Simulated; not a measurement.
# Lattice dynamics of Cr (Im-3m, 1 atom in the cell), part 2 of 3

Aim: the vibrations of Cr (Im-3m, 1 atom in the cell), their spectra, and whether the structure is stable.

DFT PBE, scalar-relativistic, plane waves, PAW.

So far. Step 5 (The orders compared): The start carried on is the antiferromagnetic, q = (0.5, 0.5, 0.5) one. Step 7 (Relaxing to small forces for the phonons): The forces vanish by symmetry and the pressure is 0.001 GPa, within the tolerances set. The cell now holds 11.77 Å³/atom. The relaxed cell has a = 2.866 Å (conventional setting).

## (8) Linear response at the zone centre

The zone centre comes first: it holds the modes that light can see, as far as symmetry allows. No field response is asked, since the mesh shows no gap.

The input, input.yaml:

```yaml
crystal:
  lattice:
    - [0.0, 0.0, -2.8659821328]
    - [0.0, -2.8659821328, 0.0]
    - [-2.8659821328, 0.0, 0.0]
  atoms:
    - { symbol: Cr, position: [0.5, 0.5, 0.5], spin: -1.11 }
    - { symbol: Cr, position: [0.0, 0.0, 0.0], spin: 1.11 }
kpoints:
  mp_grid: { grid: [16, 16, 16] }
hamiltonian:
  xc: pbe
scf:
  occupations: { method: gaussian, width: 0.15 }
output:
  eigenvalues: true
  populations: true
magnetization:
  spin_polarized: true
phonons:
  method: dfpt
```

Command:

```sh
$ dft run input.yaml --threads 4 --pin off --max-ram 7168MiB --backend cpu --events-out ev --progress --plain --runs-dir out
```

Numbers of over 12 decimals in the logs are rounded to 6 here.

The program printed:

```text
[...]
Crystal: 2 atoms, lattice volume = 23.541 Å³
Basis set: ecut = 420 eV, 461 PW (Γ), exchange–correlation on 40×40×40 points (8 copies of the dense FFT grid, shifted against one another)
Bands: 20, of which v1, the nominal top of the filled ones, is band 14 counted from 1 (13 counted from 0)
Symmetry: 48 space group operations
[...]
k-points: 165 of 4096
[...]
Starting moments: Σ|m| = 2.22 μB on 2 of 2 sites
[...]
SCF 1 converged in 11 iterations: F = -6755.501666 eV  dr2 = 6.23e-11
[...]
a single point of the input's cell can leave the moments in the input for a lower state (scf.lower_state_search): this run first made a single point of its cell. This run's own SCFs start from the density of the state that the single point found, with the moments in the input. The single point stayed on the moments in the input.
k-points: 405 of 4096 (irreducible under 8 space group operations, time reversal used)
[...]
Stability of the state it starts from, as read at its close in the collinear treatment: not read negative (Ritz values of 1 − χ₀K, real part plus size of imaginary part, from 0.46 to 0.77, by its mixing steps under the symmetry group of the SCF that read it); its run was given moments
[...]
SCF iter   5: F=-6755.501666 eV  HF=-6755.501666 eV  |F-HF|=9.09e-13  |Δ(HF+E_count)|=  1.82e-12  Δρ=2.70e-8 (↑2.70e-8 ↓2.70e-8)  dr2=5.19e-13  dr2_m=1.68e-14  M=0.000 μB ∫|m|=2.164 μB  ethr=1.00e-12  ⟨swp⟩=2.8  Hψ=24741  notcnv=0
SCF 2 converged in 5 iterations: F = -6755.501666 eV  dr2 = 5.19e-13
DFPT response loops at Γ: preconditioner auto → Kerker (q_TF=auto, 2.808 Å⁻¹) (partly filled bands, converged f_vac=0.000); β = 1.00, the filter's whole step (`scf.mixing.beta` (0.30) is not read by the response loops under this deck's `scf.mixing.preconditioner`; to damp them name `kerker` or `kerker_dos`, under which they read `scf.mixing.beta`, and type it under 1.00, their step now; both keys bind the ground state too); Broyden in place of MSR1
SCF converged after 5 iterations
Magnetization: 0.0000 μB (14.0000 up, 14.0000 down)
Absolute magnetization: 2.1642 μB (∫|ρ↑−ρ↓|, with the PAW one-centre terms)
[...]
Per-site moments (μB) at R_I (Å): [(-1.009459, 1.023831), (1.009459, 1.023831)]
Free energy (F): -6755.501666 eV
[...]
Internal energy: -6755.493116 eV  (E = F + TS)
E sigma→0 (E₀):  -6755.497391 eV
Entropy (-TS):   -0.008549 eV (-4.275 meV/atom)
Fermi energy:    18.984293 eV
[...]
--- Band table (eV; the first three rows and the last of 810) ---
  k-point 0 ↑: bands = [... 10 lower, 14.8285, 18.1270, 18.1270, 18.1270, 20.2590, 20.2590, 21.6164, 21.6164, ... 2 higher]
  k-point 1 ↑: bands = [... 10 lower, 14.8762, 18.1210, 18.1210, 18.1540, 20.1997, 20.2816, 21.5043, 21.5043, ... 2 higher]
  k-point 2 ↑: bands = [... 10 lower, 15.0110, 18.1062, 18.1062, 18.2341, 20.0250, 20.3473, 21.2035, 21.2035, ... 2 higher]
  k-point 404 ↓: bands = [... 10 lower, 16.4404, 17.1128, 17.1128, 17.1128, 20.1983, 20.1983, 21.0681, 21.0681, ... 2 higher]
--- Phonons (Γ-DFPT): 2 representative perturbations + reference, on 405 of 4096 k-points (Σ response iterations 6) ---
  k mesh reduced under 8 symmetry operations, with k and −k counted as one. Each operation leaves every solved perturbation unchanged. A smaller set is not used because it would not reduce the number of displacements times k-points to solve
  ASR residual: 1.742e-5 → 0.000e0 eV/Å²; symmetrization residual: 2.085e-7 eV/Å²
  ASR residual per site (eV/Å²): 1.73e-5 1.74e-5
  Γ frequencies (cm⁻¹): 0.00 0.00 0.00 245.37 245.37 245.37
  non-analytic LO–TO correction: not included (Born effective charges unavailable; polar crystals: no LO–TO splitting at Γ)
--- Löwdin populations: 2 sites ---
  site symbol       q [e]    m [muB]
     0     Cr     13.9001    -1.1421
     1     Cr     13.9001     1.1421
  spilling = 0.007135 (of n_electrons = 28.000000)
```

It took 28 s on 4 threads of Arm Neoverse V1, shared host; peak memory 1.2 GiB.

This step gave:

| Item | Value |
| --- | --- |
| sum-rule residual before enforcement | 1.74e-5 eV/Å² |
| highest optical mode at the zone centre (no LO-TO term) | 245.4 cm⁻¹ |
| lowest optical zone-centre mode | 245.4 cm⁻¹ |

Patterns of degenerate modes are one choice out of their space. Modes at Γ:

```tsv
mode	frequency (cm⁻¹)
1	0.0
2	0.0
3	0.0
4	245.4
5	245.4
6	245.4
```

Displacements in mode 5 (245.4 cm⁻¹), the largest set to 1:
```
Cr1  0.00  0.00  1.00
Cr2  0.00  0.00 -1.00
```

Before it was imposed, the acoustic sum rule was missed by 1.7e-5 eV/Å². Small misses are needed for a sound result but don't prove that mesh and cutoff are converged. The lowest optical mode is real, 245 cm⁻¹.

## (9) Phonons on a q mesh

Stability and thermal properties need the whole zone. Linear response on a 4×4×4 q mesh gives force constants as far as a supercell of that size would.

input.yaml: that of step 8 with these lines changed.

```diff
@@ -21 +21,8 @@
   method: dfpt
+  qmesh: [4, 4, 4]
+  temperatures: { t_max: 1000, t_step: 50 }
+  qpath:
+    path:
+      - [[0.0, 0.0, 0.0], [0.0, -1.0, 0.0], [0.0, -0.5, -0.5], [0.0, 0.0, 0.0], [-0.5, -0.5, -0.5], [0.0, -1.0, 0.0]]
+      - [[-0.5, -0.5, -0.5], [0.0, -0.5, -0.5]]
+    npoints: 10
```

The program printed:

```text
[...]
Crystal: 2 atoms, lattice volume = 23.541 Å³
Basis set: ecut = 420 eV, 461 PW (Γ), exchange–correlation on 40×40×40 points (8 copies of the dense FFT grid, shifted against one another)
Bands: 20, of which v1, the nominal top of the filled ones, is band 14 counted from 1 (13 counted from 0)
Symmetry: 48 space group operations
[...]
k-points: 165 of 4096
[...]
Starting moments: Σ|m| = 2.22 μB on 2 of 2 sites
[...]
SCF 1 converged in 11 iterations: F = -6755.501666 eV  dr2 = 6.23e-11
[...]
SCF iter   5: F=-6755.501666 eV  HF=-6755.501666 eV  |F-HF|=9.09e-13  |Δ(HF+E_count)|=  1.82e-12  Δρ=1.78e-8 (↑1.78e-8 ↓1.78e-8)  dr2=2.15e-13  dr2_m=1.00e-14  M=0.000 μB ∫|m|=2.164 μB  ethr=1.00e-12  ⟨swp⟩=2.8  Hψ=10074  notcnv=0
SCF 2 converged in 5 iterations: F = -6755.501666 eV  dr2 = 2.15e-13
the translation (0.5, 0.5, 0.5) carries every atom to within crystal.symmetry.tolerance of an atom of its element with the starting moment reversed, but both spin channels are solved: the run starts from a saved state that isn't shown to keep it, or this solve from the single point that its walk made first
[...]
SCF iter   1: F=—  HF=-6755.501666 eV  |F-HF|=—  |Δ(HF+E_count)|=         —  Δρ=2.06e-8 (↑2.06e-8 ↓1.70e-8)  dr2=1.64e-13  dr2_m=2.91e-14  M=-0.000 μB ∫|m|=2.164 μB  β_m=0.30  ethr=7.43e-10  ⟨swp⟩=3.0  Hψ=40738  notcnv=0
eigensolver tolerance schedule: the retry pair's looser diagonalisation over-reported the residual by 1269874.07 of it (diagonalisation noise at 0.44 of the residual, at the tolerance the schedule requests for it); recorded, not acted on — ethr = c·dr2/N_el stays at c = 1.0e-1
[...]
SCF iter   2: F=-6755.501666 eV  HF=-6755.501666 eV  |F-HF|=0.00e0  |Δ(HF+E_count)|=  1.96e-10  Δρ=1.40e-8 (↑1.40e-8 ↓1.01e-8)  dr2=1.26e-13  dr2_m=7.12e-15  M=0.000 μB ∫|m|=2.164 μB  ethr=1.00e-12  ⟨swp⟩=3.4  Hψ=18379  notcnv=0
SCF 3 converged in 2 iterations: F = -6755.501666 eV  dr2 = 1.26e-13
phonons: the bands overlap, so this run is a metal and interpolates without the dipole-dipole term. If the crystal is really an insulator or semiconductor, its LO-TO splitting is missing
NSCF: frozen V_eff on 165 k-points
WARN: eigensolver did not converge in 2 slots of this pass, the one above among them; of largest residual over every band (σ=↑ k=164): 1 band(s) unlocked (lowest unlocked band 19, counted from 0; max residual 5.68e-5 eV among the unlocked bands, 5.68e-5 eV over every band); of lowest unlocked band (σ=↑ k=163): band 19
[...]
DFPT response loops at q = (0, 0, 0) (fractional): preconditioner auto → Kerker (q_TF=auto, 2.808 Å⁻¹) (partly filled bands, converged f_vac=0.000); β = 1.00, the filter's whole step (`scf.mixing.beta` (0.30) is not read by the response loops under this deck's `scf.mixing.preconditioner`; to damp them name `kerker` or `kerker_dos`, under which they read `scf.mixing.beta`, and type it under 1.00, their step now; both keys bind the ground state too); Broyden in place of MSR1
[...]
phonons.qmesh, q = [0.0000, 0.2500, 0.2500]: its response loops start from zero, take more passes and end by a threshold: the memory limit or budget leaves too little room for the subspace of the ground state's own states beside the solves, or none could be made (phonons.method)
[...]
SCF converged after 5 iterations
Magnetization: 0.0000 μB (14.0000 up, 14.0000 down)
Absolute magnetization: 2.1642 μB (∫|ρ↑−ρ↓|, with the PAW one-centre terms)
[...]
Per-site moments (μB) at R_I (Å): [(-1.009459, 1.023831), (1.009459, 1.023831)]
Free energy (F): -6755.501666 eV
[...]
Internal energy: -6755.493116 eV  (E = F + TS)
E sigma→0 (E₀):  -6755.497391 eV
Entropy (-TS):   -0.008549 eV (-4.275 meV/atom)
Fermi energy:    18.984293 eV
[...]
--- Band table (eV; the first three rows and the last of 330) ---
  k-point 0 ↑: bands = [... 10 lower, 14.8285, 18.1270, 18.1270, 18.1270, 20.2590, 20.2590, 21.6164, 21.6164, ... 2 higher]
  k-point 1 ↑: bands = [... 10 lower, 14.8762, 18.1210, 18.1210, 18.1540, 20.1997, 20.2816, 21.5043, 21.5043, ... 2 higher]
  k-point 2 ↑: bands = [... 10 lower, 15.0110, 18.1062, 18.1062, 18.2341, 20.0250, 20.3473, 21.2035, 21.2035, ... 2 higher]
  k-point 164 ↓: bands = [... 10 lower, 16.4404, 17.1128, 17.1128, 17.1128, 20.1983, 20.1983, 21.0681, 21.0681, ... 2 higher]
--- Phonons (Γ-DFPT): 2 representative perturbations + reference (Σ response iterations 6) ---
  ASR residual: 7.479e-6 → 0.000e0 eV/Å²; symmetrization residual: 3.086e-8 eV/Å²
  ASR residual per site (eV/Å²): 7.48e-6 7.48e-6
  Γ frequencies (cm⁻¹): 0.00 0.00 0.00 245.37 245.37 245.37
--- Phonons (arbitrary-q DFPT): 10 irreducible q on the 4×4×4 mesh ---
  q = [0.0000, 0.0000, 0.0000] (star 1, of the zone-centre solve; hermiticity 1.07e-8, symmetrization 1.86e-12): 0.00 0.00 0.00 245.37 245.37 245.37
  q = [0.0000, 0.0000, 0.2500] (star 6, 4 solved perturbations in 4032 linear systems a pass and spin channel, the states on 1296 of 4096 k-point pairs; hermiticity 2.61e-8, symmetrization 1.08e-13): 106.50 106.50 207.72 239.56 239.56 307.07
[...]
q = [0.0000, 0.2500, -0.5000] (star 12, 6 solved perturbations on 1296 of 4096 k-point pairs; hermiticity 3.29e-7, symmetrization 2.70e-14): 200.49 200.49 248.09 248.09 316.58 316.58
[...]
sum rule: each row above includes the acoustic sum rule's correction from the zone centre's row sums; it moved no ω² by more than (0.20 cm⁻¹)²
  mesh force constants: q→R imaginary residual 8.85e-19; ASR residual 7.479e-6 → 0.000e0 eV/Å²; symmetrization residual 1.954e-14 eV/Å²
  interpolated dispersion: 62 rows × 6 modes
  density of states and harmonic sums: on the 24×24×24 q-mesh, interpolated from the force constants of a 4×4×4 supercell (no non-analytic term)
  largest difference from the sums on the solved wave vectors: F 9.63e-3 eV, S 1.36e-5 and C_V 4.02e-6 eV/K
  zero-point energy: 0.093492 eV/cell   skipped modes (ω ≤ 0): 3   left out of the sums: 3.62e-5 of the cell's modes: C_V's classical limit lies that fraction below 3 k_B per atom; for a crystal, a wire or a layer, F and S can be off by more, and a phonons.interpolated_qmesh denser along its periods is the remedy for the sampling
--- Löwdin populations: 2 sites ---
  site symbol       q [e]    m [muB]
     0     Cr     13.9001    -1.1421
     1     Cr     13.9001     1.1421
  spilling = 0.007135 (of n_electrons = 28.000000)
```

It took 23 min on 4 threads; peak memory 3.9 GiB.

Numbers from this step:

| Property | Result |
| --- | --- |
| sum-rule residual before enforcement | 7.48e-6 eV/Å² |
| lowest frequency on the path | 0 cm⁻¹ |
| highest frequency on the path or at a solved wavevector | 334.9 cm⁻¹ |
| mean frequency | 251.4 cm⁻¹ |
| Debye temperature (second moment) | 478 K |
| logarithmic mean frequency | 243.9 cm⁻¹ |
| lowest mode on the q mesh (acoustic modes at Γ apart) | 106.5 cm⁻¹ |
| zero-point energy per atom | 46.75 meV |
| heat capacity at 300 K | 22.04 J/(mol atoms K) |
| vibrational entropy at 300 K | 22.55 J/(mol atoms K) |

Frequencies (cm⁻¹) solved at each irreducible wavevector; negative means imaginary. Frequencies by wavevector, by row:

```tsv
q in reciprocal lattice units	star	mode 1	mode 2	mode 3	mode 4	mode 5	mode 6
0 0 0	1	0	0	0	245.4	245.4	245.4
0 0 0.25	6	106.5	106.5	207.7	239.6	239.6	307.1
0 0 -0.5	3	195	195	195	195	326.6	326.6
0 0.25 0.25	12	144.4	188.3	224.2	245.8	291.2	292.9
0 0.25 -0.5	12	200.5	200.5	248.1	248.1	316.6	316.6
0 -0.5 -0.5	3	192.7	192.7	276.2	276.2	326.9	326.9
0.25 0.25 0.25	8	216.2	216.2	256.8	281.3	289.6	289.6
0.25 0.25 -0.5	12	250.6	250.6	263.8	263.8	307.4	307.4
0.25 -0.5 -0.5	6	267.5	267.5	283.4	283.4	315.8	315.8
-0.5 -0.5 -0.5	1	293.9	293.9	293.9	293.9	293.9	293.9
```

Interpolated from a 4×4×4 q mesh. The phonon branches at the labelled points (cm⁻¹):

```tsv
point	branch 1	branch 2	branch 3	branch 4	branch 5	branch 6
Γ	0	0	0	245	245	245
halfway	195	195	195	195	327	327
H	0	0	0	245	245	245
halfway	144	188	224	246	291	293
N	193	193	276	276	327	327
halfway	144	188	224	246	291	293
Γ	0	0	0	245	245	245
halfway	216	216	257	281	290	290
P	294	294	294	294	294	294
halfway	216	216	257	281	290	290
H	0	0	0	245	245	245
jump to P	294	294	294	294	294	294
halfway	268	268	283	283	316	316
N	193	193	276	276	327	327
```

The phonon branches as a text plot (rows in cm⁻¹):

```
    328 |    ****           ***                                **
    314 |   *    *         *   **                            **
    300 |    *  *         *     *           *********      **
    286 |  *      *     ****   ****        ***** *****     ****
    272 |              *  * ***    *     ** **     ** **       **
    258 | *        *  *    *   *    *   *  *         *  *
    244 |****    ******* *      ** *****    *       *    **   *
    230 |   *    *      **       **       *           *
    216 |    *  *         *                *         *         *
    202 |               *  *   ** *                             *
    188 |     **         * *******       *             *
    174 |  *      *       *               *           *
    160 |    *  *      **         **
    147 |                *       *
    133 |   *    *                      **             **
    119 |             ***         ***
    105 |
     91 | **      **   *           *    *               *
     77 |             *             *
     63 |            **             ** *                 *
     49 | *        *                   *                 *
     35 |            *               *
     21 |
      7 |*          *                 *                   *
         Γ           H       N        Γ         P        H|P    N
```

Tetrahedra on a 24×24×24 mesh, mean over bins of 5 cm-1. Interpolated from a 4×4×4 q mesh. Phonon density of states against wavenumber; read off at these points:

```tsv
wavenumber (cm⁻¹)	phonon density of states (1/cm⁻¹/cell)
2	0
18	5.0e-5
32	2.3e-4
52	6.9e-4
68	0.00116
82	0.0018
98	0.00256
112	0.0035
132	0.00506
148	0.00661
162	0.00868
178	0.0118
192	0.0197
208	0.0280
228	0.0339
242	0.0407
258	0.0370
272	0.0463
278	0.0543
288	0.0474
308	0.0515
312	0.0593
322	0.0313
338	0
```

Second derivatives of the energy by pair, one row for each kind of neighbour of each atom listed. Each entry sums the pair over the periodic images of the supercell that the q mesh stands for, and in a polar crystal it holds the long-range dipole part too. Force constants by pair, by row:

```tsv
atom	neighbour	distance (Å)	third of the trace (eV/Å²)	along the pair's line (eV/Å²)
Cr1	itself	0	12.64	–
Cr1	Cr	2.482	-0.827	-1.434
Cr1	Cr	2.866	-0.8916	-2.729
Cr1	Cr	4.053	-0.083	-0.26
Cr1	Cr	4.753	0.0361	0.0793
Cr1	Cr	4.964	-0.0558	-0.2592
Cr1	Cr	5.732	-0.0634	-0.2019
Cr1	Cr	6.246	-0.0084	-0.03
Cr1	Cr	6.409	0.0256	0.0547
Cr2	itself	0	12.64	–
Cr2	Cr	2.482	-0.827	-1.434
Cr2	Cr	2.866	-0.8916	-2.729
Cr2	Cr	4.053	-0.083	-0.26
Cr2	Cr	4.753	0.0361	0.0793
Cr2	Cr	4.964	-0.0558	-0.2592
Cr2	Cr	5.732	-0.0634	-0.2019
Cr2	Cr	6.246	-0.0084	-0.03
Cr2	Cr	6.409	0.0256	0.0547
```

Harmonic thermodynamic functions per atom, from the density of states. Interpolated from a 4×4×4 q mesh. Thermodynamic functions, by row:

```tsv
T (K)	F_vib (meV/atom)	S (J/mol-atom/K)	C_V (J/mol-atom/K)
0	46.75	0	0
50	46.69	0.497	1.712
100	45.66	3.995	9.603
200	36.21	14.16	19.02
300	17	22.55	22.04
400	-9.89	29.08	23.25
500	-42.84	34.34	23.84
600	-80.76	38.71	24.17
700	-122.9	42.45	24.37
800	-168.6	45.72	24.5
900	-217.5	48.61	24.59
1000	-269.3	51.2	24.66
```

Harmonic mean-square displacement, third of the trace. Interpolated from a 4×4×4 q mesh. Mean square displacements, by row:

```tsv
T (K)	Cr1 U_eq (Å²)	Cr2 U_eq (Å²)
0	0.00139	0.00139
100	0.00162	0.00162
300	0.00317	0.00317
600	0.00597	0.00597
```

Symmetry leaves 10 wavevectors to solve. The lowest mode among them, the acoustic zeros apart, lies at q = (0, 0, 0.25) and is real, 106 cm⁻¹.

(Part 2 of 3 ends here.)

[Logs are printed without paths, hosts, clocks, repeated set-up lines and the standing remarks that a program may print on its own settings, such as how far it seeks lower states.]

[Hosts, paths, dates, database ids (printed as entryN), source tags and the programs' standing remarks are cut or masked in the printed files.]
